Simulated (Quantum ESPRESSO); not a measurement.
# CrB2: magnetism against volume

How does volume change the magnetic state of CrB2?

Main program and level: Quantum ESPRESSO 7.5; PBE; plane waves with GBRV 1.5 PBE potentials, no spin-orbit coupling.

### 1. The structure

The structure is hexagonal, space group P6/mmm (No. 191). Conventional cell: a = 2.970 Å, b = 2.970 Å, c = 3.070 Å, α = 90.00°, β = 90.00°, γ = 120.00°. Nearest to Cr lie 12 B at 2.30 Å. Nearest to B lie 3 B at 1.71 Å and 6 Cr at 2.30 Å. Farther neighbours are not listed.

The cell comes from the Crystallography Open Database.

### 2. Volume 0.92, ferro +

All lengths scale alike; the factor is that of the volume. Atoms keep their fractional places. Seeded atoms are those given a starting moment.

File pw.in:

```
&CONTROL
  calculation = 'scf'
  prefix = 'pwscf'
  outdir = './tmp'
  pseudo_dir = './pseudo'
  disk_io = 'nowf'
  tprnfor = .true.
  tstress = .true.
/
&SYSTEM
  ibrav = 0
  nat = 3
  ntyp = 2
  ecutwfc = 40
  ecutrho = 280
  nbnd = 18
  occupations = 'smearing'
  smearing = 'fd'
  degauss = 0.00367493
  nspin = 2
  starting_magnetization(1) = 0.1786
  starting_magnetization(2) = 0
/
&ELECTRONS
  conv_thr = 6d-09
  electron_maxstep = 150
  mixing_beta = 0.3
/
ATOMIC_SPECIES
Cr     51.9961 cr_pbe_v1.5.uspp.F.UPF
B      10.8100 b_pbe_v1.4.uspp.F.UPF
CELL_PARAMETERS angstrom
   2.8885888139    0.0000000000    0.0000000000
  -1.4442944069    2.5015912939    0.0000000000
   0.0000000000    0.0000000000    2.9858476965
ATOMIC_POSITIONS crystal
Cr      0.0000000000    0.0000000000    0.0000000000
B       0.3333333333    0.6666666667    0.5000000000
B       0.6666666667    0.3333333333    0.5000000000
K_POINTS automatic
10 10 10 0 0 0
```

Command:

```bash
OMP_NUM_THREADS=1 mpirun -n 2 pw.x -nk 2 -in pw.in > pw.out
```

Output:

```text
Program PWSCF v.7.5 starts

     Message from routine setup:
     using ibrav=0 with symmetry is DISCOURAGED, use correct ibrav instead

     K-points division:     npool     =       2
     Subspace diagonalization in iterative solution of the eigenvalue problem:

     bravais-lattice index     =            0
     lattice parameter (alat)  =       5.4586  a.u.
     unit-cell volume          =     145.6017 (a.u.)^3
     number of atoms/cell      =            3
     number of atomic types    =            2
     number of electrons       =        20.00
     number of Kohn-Sham states=           18
     kinetic-energy cutoff     =      40.0000  Ry
     charge density cutoff     =     280.0000  Ry
     scf convergence threshold =      6.0E-09
     mixing beta               =       0.3000
     number of iterations used =            8  plain     mixing
     Exchange-correlation=  SLA  PW   PBX  PBC
                           (   1   4   3   4   0   0   0)

     celldm(1)=   5.458642  celldm(2)=   0.000000  celldm(3)=   0.000000
     celldm(4)=   0.000000  celldm(5)=   0.000000  celldm(6)=   0.000000

     crystal axes: (cart. coord. in units of alat)
               a(1) = (   1.000000   0.000000   0.000000 )
               a(2) = (  -0.500000   0.866025   0.000000 )
               a(3) = (   0.000000   0.000000   1.033670 )

     reciprocal axes: (cart. coord. in units 2 pi/alat)
               b(1) = (  1.000000  0.577350 -0.000000 )
               b(2) = (  0.000000  1.154701  0.000000 )
               b(3) = (  0.000000 -0.000000  0.967427 )

     PseudoPot. # 1 for Cr read from file:
     cr_pbe_v1.5.uspp.F.UPF
     Pseudo is Ultrasoft + core correction, Zval = 14.0

     PseudoPot. # 2 for B  read from file:
     b_pbe_v1.4.uspp.F.UPF
     Pseudo is Ultrasoft + core correction, Zval =  3.0

     atomic species   valence    mass     pseudopotential
     Cr               14.00    51.99610     Cr( 1.00)
     B                 3.00    10.81000     B ( 1.00)

     Starting magnetic structure
     atomic species   magnetization
     Cr              0.179
     B               0.000

     24 Sym. Ops., with inversion, found

   Cartesian axes

     site n.     atom                  positions (alat units)
         1        Cr     tau(   1) = (   0.0000000   0.0000000   0.0000000  )
         2        B      tau(   2) = (  -0.0000000   0.5773503   0.5168350  )
         3        B      tau(   3) = (   0.5000000   0.2886751   0.5168350  )

     number of k points=    84  Fermi-Dirac smearing, width (Ry)=  0.0037
                       cart. coord. in units 2pi/alat
        k(    1) = (   0.0000000   0.0000000   0.0000000), wk =   0.0010000
        k(    2) = (   0.0000000   0.0000000   0.0967427), wk =   0.0020000
        k(    3) = (   0.0000000   0.0000000   0.1934853), wk =   0.0020000
        k(    4) = (   0.0000000   0.0000000   0.2902280), wk =   0.0020000
        k(    5) = (   0.0000000   0.0000000   0.3869707), wk =   0.0020000
        [... 79 further k-points ...]

     Dense  grid:    11581 G-vectors     FFT dimensions: (  30,  30,  32)

     Smooth grid:     4943 G-vectors     FFT dimensions: (  24,  24,  24)

     Check: negative core charge=   -0.000006
     Generating pointlists ...
     new r_m :   0.3196 (alat units)  1.7448 (a.u.) for type    1
     new r_m :   0.2382 (alat units)  1.3000 (a.u.) for type    2

     Initial potential from superposition of free atoms

     starting charge      18.9994, renormalised to      20.0000

     negative rho (up, down):  9.894E-04 6.837E-04
     Starting wfcs are   18 randomized atomic wfcs

     Self-consistent Calculation

     iteration #  1     ecut=    40.00 Ry     beta= 0.30
     Davidson diagonalization with overlap
     ethr =  1.00E-02,  avg # of iterations =  4.2

     negative rho (up, down):  1.114E-03 1.009E-03

     total energy              =    -187.29510182 Ry
     estimated scf accuracy    <       3.85274419 Ry

     total magnetization       =     0.66 Bohr mag/cell
     absolute magnetization    =     0.73 Bohr mag/cell

     iteration #  2     ecut=    40.00 Ry     beta= 0.30
     Davidson diagonalization with overlap
     ethr =  1.00E-02,  avg # of iterations =  2.2

     negative rho (up, down):  8.124E-04 1.002E-03

     total energy              =    -188.10869788 Ry
     estimated scf accuracy    <       1.38863584 Ry

     total magnetization       =     1.49 Bohr mag/cell
     absolute magnetization    =     1.77 Bohr mag/cell

     [... further iterations left out ...]

     iteration # 15     ecut=    40.00 Ry     beta= 0.30
     Davidson diagonalization with overlap
     ethr =  8.14E-10,  avg # of iterations =  1.6

     negative rho (up, down):  4.717E-04 1.160E-03

     total energy              =    -188.35017612 Ry
     estimated scf accuracy    <       0.00000002 Ry

     total magnetization       =     0.85 Bohr mag/cell
     absolute magnetization    =     0.87 Bohr mag/cell

     iteration # 16     ecut=    40.00 Ry     beta= 0.30
     Davidson diagonalization with overlap
     ethr =  1.07E-10,  avg # of iterations =  2.1

     negative rho (up, down):  4.718E-04 1.160E-03

     Magnetic moment per site  (integrated on atomic sphere of radius R)
     atom   1 (R=0.320)  charge= 11.7299  magn=  0.7782
     atom   2 (R=0.238)  charge=  1.3067  magn= -0.0024
     atom   3 (R=0.238)  charge=  1.3067  magn= -0.0024

     End of self-consistent calculation

     Number of k-points >= 100: set verbosity='high' to print the bands.

     the Fermi energy is    18.1533 ev

!    total energy              =    -188.35017616 Ry
     estimated scf accuracy    <          3.2E-09 Ry
     smearing contrib. (-TS)   =      -0.00124222 Ry
     internal energy E=F+TS    =    -188.34893394 Ry

     The total energy is F=E-TS. E is the sum of the following terms:
     one-electron contribution =     -63.53211808 Ry
     hartree contribution      =      44.16378737 Ry
     xc contribution           =     -28.77131817 Ry
     ewald contribution        =    -140.20928506 Ry

     total magnetization       =     0.85 Bohr mag/cell
     absolute magnetization    =     0.87 Bohr mag/cell

     convergence has been achieved in  16 iterations

     negative rho (up, down):  4.718E-04 1.160E-03

     Forces acting on atoms (cartesian axes, Ry/au):

     atom    1 type  1   force =     0.00000000    0.00000000    0.00000000
     atom    2 type  2   force =     0.00000000    0.00000000    0.00000000
     atom    3 type  2   force =    -0.00000000    0.00000000    0.00000000

     Total force =     0.000000     Total SCF correction =     0.000000

     Computing stress (Cartesian axis) and pressure

     negative rho (up, down):  4.718E-04 1.160E-03
          total   stress  (Ry/bohr**3)                   (kbar)     P=      188.62
   0.00148318  -0.00000000   0.00000000          218.18       -0.00        0.00
  -0.00000000   0.00148318   0.00000000           -0.00      218.18        0.00
   0.00000000   0.00000000   0.00088033            0.00        0.00      129.50

=------------------------------------------------------------------------------=
   JOB DONE.
=------------------------------------------------------------------------------=
```

Elapsed: 19 s, on 2 MPI ranks of Intel Xeon Platinum 8375C at 2.90GHz (Ice Lake), shared host; peak memory 0.19 GiB; 38 s of CPU time.

Spin moment in the atom's sphere by atom:

| atom | spin moment in the atom's sphere (μB) |
| --- | --- |
| Cr1 | 0.778 |
| B2 | -0.002 |
| B3 | -0.002 |

This step gave:

```
smearing term TS       : 0.01690 eV
pressure               : 18.86 GPa
magnetization          : 0.85 μB
absolute magnetization : 0.872 μB
final state            : ferromagnetic
```

### 3. Volume 0.92, antiferro q=(0,1/2,0) +-

The wavevector q is in fractions of the reciprocal vectors of the crystal's primitive cell, as the cells of these inputs are built from it; moments change sign between cells as cos(2π q·R).

File pw.in:

```
&CONTROL
  calculation = 'scf'
  prefix = 'pwscf'
  outdir = './tmp'
  pseudo_dir = './pseudo'
  disk_io = 'nowf'
  tprnfor = .true.
  tstress = .true.
/
&SYSTEM
  ibrav = 0
  nat = 6
  ntyp = 3
  ecutwfc = 40
  ecutrho = 280
  nbnd = 29
  occupations = 'smearing'
  smearing = 'fd'
  degauss = 0.00367493
  nspin = 2
  starting_magnetization(1) = 0.1786
  starting_magnetization(2) = -0.1786
  starting_magnetization(3) = 0
/
&ELECTRONS
  conv_thr = 1.2d-08
  electron_maxstep = 150
  mixing_beta = 0.3
/
ATOMIC_SPECIES
Cr1    51.9961 cr_pbe_v1.5.uspp.F.UPF
Cr2    51.9961 cr_pbe_v1.5.uspp.F.UPF
B      10.8100 b_pbe_v1.4.uspp.F.UPF
CELL_PARAMETERS angstrom
   2.8885888139    0.0000000000    0.0000000000
  -2.8885888139    5.0031825877    0.0000000000
   0.0000000000    0.0000000000    2.9858476965
ATOMIC_POSITIONS crystal
Cr1     0.0000000000    0.0000000000    0.0000000000
Cr2     0.0000000000    0.5000000000    0.0000000000
B       0.3333333333    0.3333333334    0.5000000000
B       0.3333333333    0.8333333333    0.5000000000
B       0.6666666667    0.1666666666    0.5000000000
B       0.6666666667    0.6666666666    0.5000000000
K_POINTS automatic
10 5 10 0 0 0
```

Output:

```text
     [... lines left out ...]
Program PWSCF v.7.5 starts
     [... lines left out ...]
     number of atoms/cell      =            6
     [... lines left out ...]
     number of electrons       =        40.00
     number of Kohn-Sham states=           29
     kinetic-energy cutoff     =      40.0000  Ry
     charge density cutoff     =     280.0000  Ry
     scf convergence threshold =      1.2E-08
     [... lines left out ...]
      8 Sym. Ops., with inversion, found
     [... lines left out ...]
     number of k points=   108  Fermi-Dirac smearing, width (Ry)=  0.0037
     [... lines left out ...]
     iteration # 16     ecut=    40.00 Ry     beta= 0.30
     [... lines left out ...]
     Magnetic moment per site  (integrated on atomic sphere of radius R)
     atom   1 (R=0.320)  charge= 11.7301  magn=  0.9822
     atom   2 (R=0.320)  charge= 11.7301  magn= -0.9821
     atom   3 (R=0.238)  charge=  1.3078  magn=  0.0052
     atom   4 (R=0.238)  charge=  1.3078  magn= -0.0052
     atom   5 (R=0.238)  charge=  1.3078  magn= -0.0052
     atom   6 (R=0.238)  charge=  1.3078  magn=  0.0052
     [... lines left out ...]
     the Fermi energy is    18.2049 ev
!    total energy              =    -376.70561058 Ry
     estimated scf accuracy    <          1.3E-09 Ry
     smearing contrib. (-TS)   =      -0.00177743 Ry
     [... lines left out ...]
     total magnetization       =     0.00 Bohr mag/cell
     absolute magnetization    =     2.29 Bohr mag/cell
     convergence has been achieved in  16 iterations
     [... lines left out ...]
     Total force =     0.000117     Total SCF correction =     0.000019
     [... lines left out ...]
          total   stress  (Ry/bohr**3)                   (kbar)     P=      198.61
     [... lines left out ...]
```

Run time: 81 s. Hardware: 2 MPI ranks; peak memory 0.34 GiB; 2.7 min of CPU time.

Spin moment in the atom's sphere by atom:

| atom | spin moment in the atom's sphere (μB) |
| --- | --- |
| Cr1 | 0.982 |
| Cr2 | -0.982 |
| B3 | 0.005 |
| B4 | -0.005 |
| B5 | -0.005 |
| B6 | 0.005 |

Numbers from this step:

```
smearing term TS       : 0.02418 eV
pressure               : 19.86 GPa
magnetization          : 0 μB
absolute magnetization : 2.287 μB
final state            : antiferromagnetic
```

### 4. Volume 0.92, no spin polarisation

File pw.in:

```
&CONTROL
  calculation = 'scf'
  prefix = 'pwscf'
  outdir = './tmp'
  pseudo_dir = './pseudo'
  disk_io = 'nowf'
  tprnfor = .true.
  tstress = .true.
/
&SYSTEM
  ibrav = 0
  nat = 3
  ntyp = 2
  ecutwfc = 40
  ecutrho = 280
  nbnd = 17
  occupations = 'smearing'
  smearing = 'fd'
  degauss = 0.00367493
/
&ELECTRONS
  conv_thr = 6d-09
  electron_maxstep = 150
  mixing_beta = 0.3
/
ATOMIC_SPECIES
Cr     51.9961 cr_pbe_v1.5.uspp.F.UPF
B      10.8100 b_pbe_v1.4.uspp.F.UPF
CELL_PARAMETERS angstrom
   2.8885888139    0.0000000000    0.0000000000
  -1.4442944069    2.5015912939    0.0000000000
   0.0000000000    0.0000000000    2.9858476965
ATOMIC_POSITIONS crystal
Cr      0.0000000000    0.0000000000    0.0000000000
B       0.3333333333    0.6666666667    0.5000000000
B       0.6666666667    0.3333333333    0.5000000000
K_POINTS automatic
10 10 10 0 0 0
```

Output:

```text
     [... lines left out ...]
Program PWSCF v.7.5 starts
     [... lines left out ...]
     number of atoms/cell      =            3
     [... lines left out ...]
     number of electrons       =        20.00
     number of Kohn-Sham states=           17
     kinetic-energy cutoff     =      40.0000  Ry
     charge density cutoff     =     280.0000  Ry
     scf convergence threshold =      6.0E-09
     [... lines left out ...]
     24 Sym. Ops., with inversion, found
     [... lines left out ...]
     number of k points=    84  Fermi-Dirac smearing, width (Ry)=  0.0037
     [... lines left out ...]
     iteration # 10     ecut=    40.00 Ry     beta= 0.30
     [... lines left out ...]
     the Fermi energy is    18.2904 ev
!    total energy              =    -188.34757972 Ry
     estimated scf accuracy    <          9.0E-10 Ry
     smearing contrib. (-TS)   =      -0.00150604 Ry
     [... lines left out ...]
     convergence has been achieved in  10 iterations
     [... lines left out ...]
     Total force =     0.000000     Total SCF correction =     0.000000
     [... lines left out ...]
          total   stress  (Ry/bohr**3)                   (kbar)     P=      162.37
     [... lines left out ...]
```

The job ended after 7.3 s (2 MPI ranks; peak memory 0.17 GiB).

This step gave:

```
smearing term TS : 0.02049 eV
pressure         : 16.24 GPa
final state      : non-magnetic (no spin polarisation)
```

### 5. Volume 1.08, ferro +

pw.in, as its differences from that of step 4:

```diff
@@ -15,3 +15,3 @@
   ecutrho = 280
-  nbnd = 17
+  nbnd = 18
   occupations = 'smearing'
@@ -19,2 +19,5 @@
   degauss = 0.00367493
+  nspin = 2
+  starting_magnetization(1) = 0.1786
+  starting_magnetization(2) = 0
 /
@@ -29,5 +32,5 @@
 CELL_PARAMETERS angstrom
-   2.8885888139    0.0000000000    0.0000000000
-  -1.4442944069    2.5015912939    0.0000000000
-   0.0000000000    0.0000000000    2.9858476965
+   3.0471771370    0.0000000000    0.0000000000
+  -1.5235885685    2.6389328104    0.0000000000
+   0.0000000000    0.0000000000    3.1497756938
 ATOMIC_POSITIONS crystal
```

Output:

```text
     [... lines left out ...]
Program PWSCF v.7.5 starts
     [... lines left out ...]
     number of atoms/cell      =            3
     [... lines left out ...]
     number of electrons       =        20.00
     number of Kohn-Sham states=           18
     kinetic-energy cutoff     =      40.0000  Ry
     charge density cutoff     =     280.0000  Ry
     scf convergence threshold =      6.0E-09
     [... lines left out ...]
     24 Sym. Ops., with inversion, found
     [... lines left out ...]
     number of k points=    84  Fermi-Dirac smearing, width (Ry)=  0.0037
     [... lines left out ...]
     iteration # 13     ecut=    40.00 Ry     beta= 0.30
     [... lines left out ...]
     Magnetic moment per site  (integrated on atomic sphere of radius R)
     atom   1 (R=0.320)  charge= 11.8842  magn=  1.7290
     atom   2 (R=0.238)  charge=  1.3629  magn= -0.0307
     atom   3 (R=0.238)  charge=  1.3629  magn= -0.0307
     [... lines left out ...]
     the Fermi energy is    15.0038 ev
!    total energy              =    -188.34584412 Ry
     estimated scf accuracy    <          1.1E-09 Ry
     smearing contrib. (-TS)   =      -0.00127531 Ry
     [... lines left out ...]
     total magnetization       =     1.78 Bohr mag/cell
     absolute magnetization    =     1.98 Bohr mag/cell
     convergence has been achieved in  13 iterations
     [... lines left out ...]
     Total force =     0.000000     Total SCF correction =     0.000000
     [... lines left out ...]
          total   stress  (Ry/bohr**3)                   (kbar)     P=     -181.03
     [... lines left out ...]
```

Elapsed: 15 s, on 2 MPI ranks; peak memory 0.2 GiB.

Numbers from this step:

| Quantity | Value |
| --- | --- |
| smearing term TS | 0.01735 eV |
| pressure | -18.10 GPa |
| magnetization | 1.776 μB |
| absolute magnetization | 1.984 μB |
| final state | ferromagnetic |
| largest moment | 1.729 μB |

### 6. Trends

The runs not shown differ from these in the moved quantity alone.

States, by row:

| volume | ferro + | antiferro q=(0,1/2,0) +- | no spin polarisation |
| --- | --- | --- | --- |
| 0.92 | ferromagnetic | antiferromagnetic | non-magnetic |
| 0.96 | ferromagnetic | antiferromagnetic | non-magnetic |
| 1 | ferromagnetic | antiferromagnetic | non-magnetic |
| 1.04 | ferromagnetic | antiferromagnetic | non-magnetic |
| 1.08 | ferromagnetic | antiferromagnetic | non-magnetic |

The largest site moment by volume:

| volume (factor) | ferro + (μB) | antiferro q=(0,1/2,0) +- (μB) |
| --- | --- | --- |
| 0.9200 | 0.778 | 0.982 |
| 0.9600 | 1.05 | 1.13 |
| 1.0000 | 1.23 | 1.29 |
| 1.0400 | 1.49 | 1.45 |
| 1.0800 | 1.73 | 1.62 |

The energy less that of the parallel start by volume; values in meV a seeded atom:

| volume (factor) | antiferro q=(0,1/2,0) +- | no spin polarisation |
| --- | --- | --- |
| 0.9200 | -35.8 | 35.3 |
| 0.9600 | -39.6 | 54.6 |
| 1.0000 | -41.3 | 80.0 |
| 1.0400 | -42.3 | 110 |
| 1.0800 | -36.3 | 152 |

The energy over the lowest by volume; values in meV an atom:

| volume (factor) | ferro + | antiferro q=(0,1/2,0) +- | no spin polarisation |
| --- | --- | --- | --- |
| 0.9200 | 39.8 | 27.8 | 51.5 |
| 0.9600 | 15.5 | 2.33 | 33.8 |
| 1.0000 | 13.8 | 0 | 40.4 |
| 1.0400 | 30.4 | 16.3 | 67.1 |
| 1.0800 | 59.4 | 47.3 | 110 |

### 7. What came out

```json
{
 "moment, parallel start": "0.778 to 1.73 μB",
 "states met from these starts": "antiferromagnetic and ferromagnetic"
}
```

The moment of the parallel start goes from 0.778 μB at 0.92 to 1.73 μB at 1.08. The net moment of the cell goes from 0.85 to 1.78 μB. The radius of the spheres follows the nearest distance, so part of the change of the site moments is the spheres'. The largest moment of the start antiferro q=(0,1/2,0) +- lies between 0.982 and 1.62 μB. The start antiferro q=(0,1/2,0) +- lies under the parallel one at every finished point, by 35.8 to 42.3 meV a seeded atom.

[Logs and program files are shortened in this print: banners, set-up blocks, solver, clock and traceback lines can be left out without a mark of their own.]

[Logs are printed without paths, hosts, clocks, repeated set-up lines and the standing remarks that a program may print on its own settings, such as how far it seeks lower states.]

[Hosts, paths, dates, database ids (printed as entryN), source tags and the programs' standing remarks are cut or masked in the printed files.]

[Where a cell is said to come from a database of computed structures, the database is the Materials Project.]
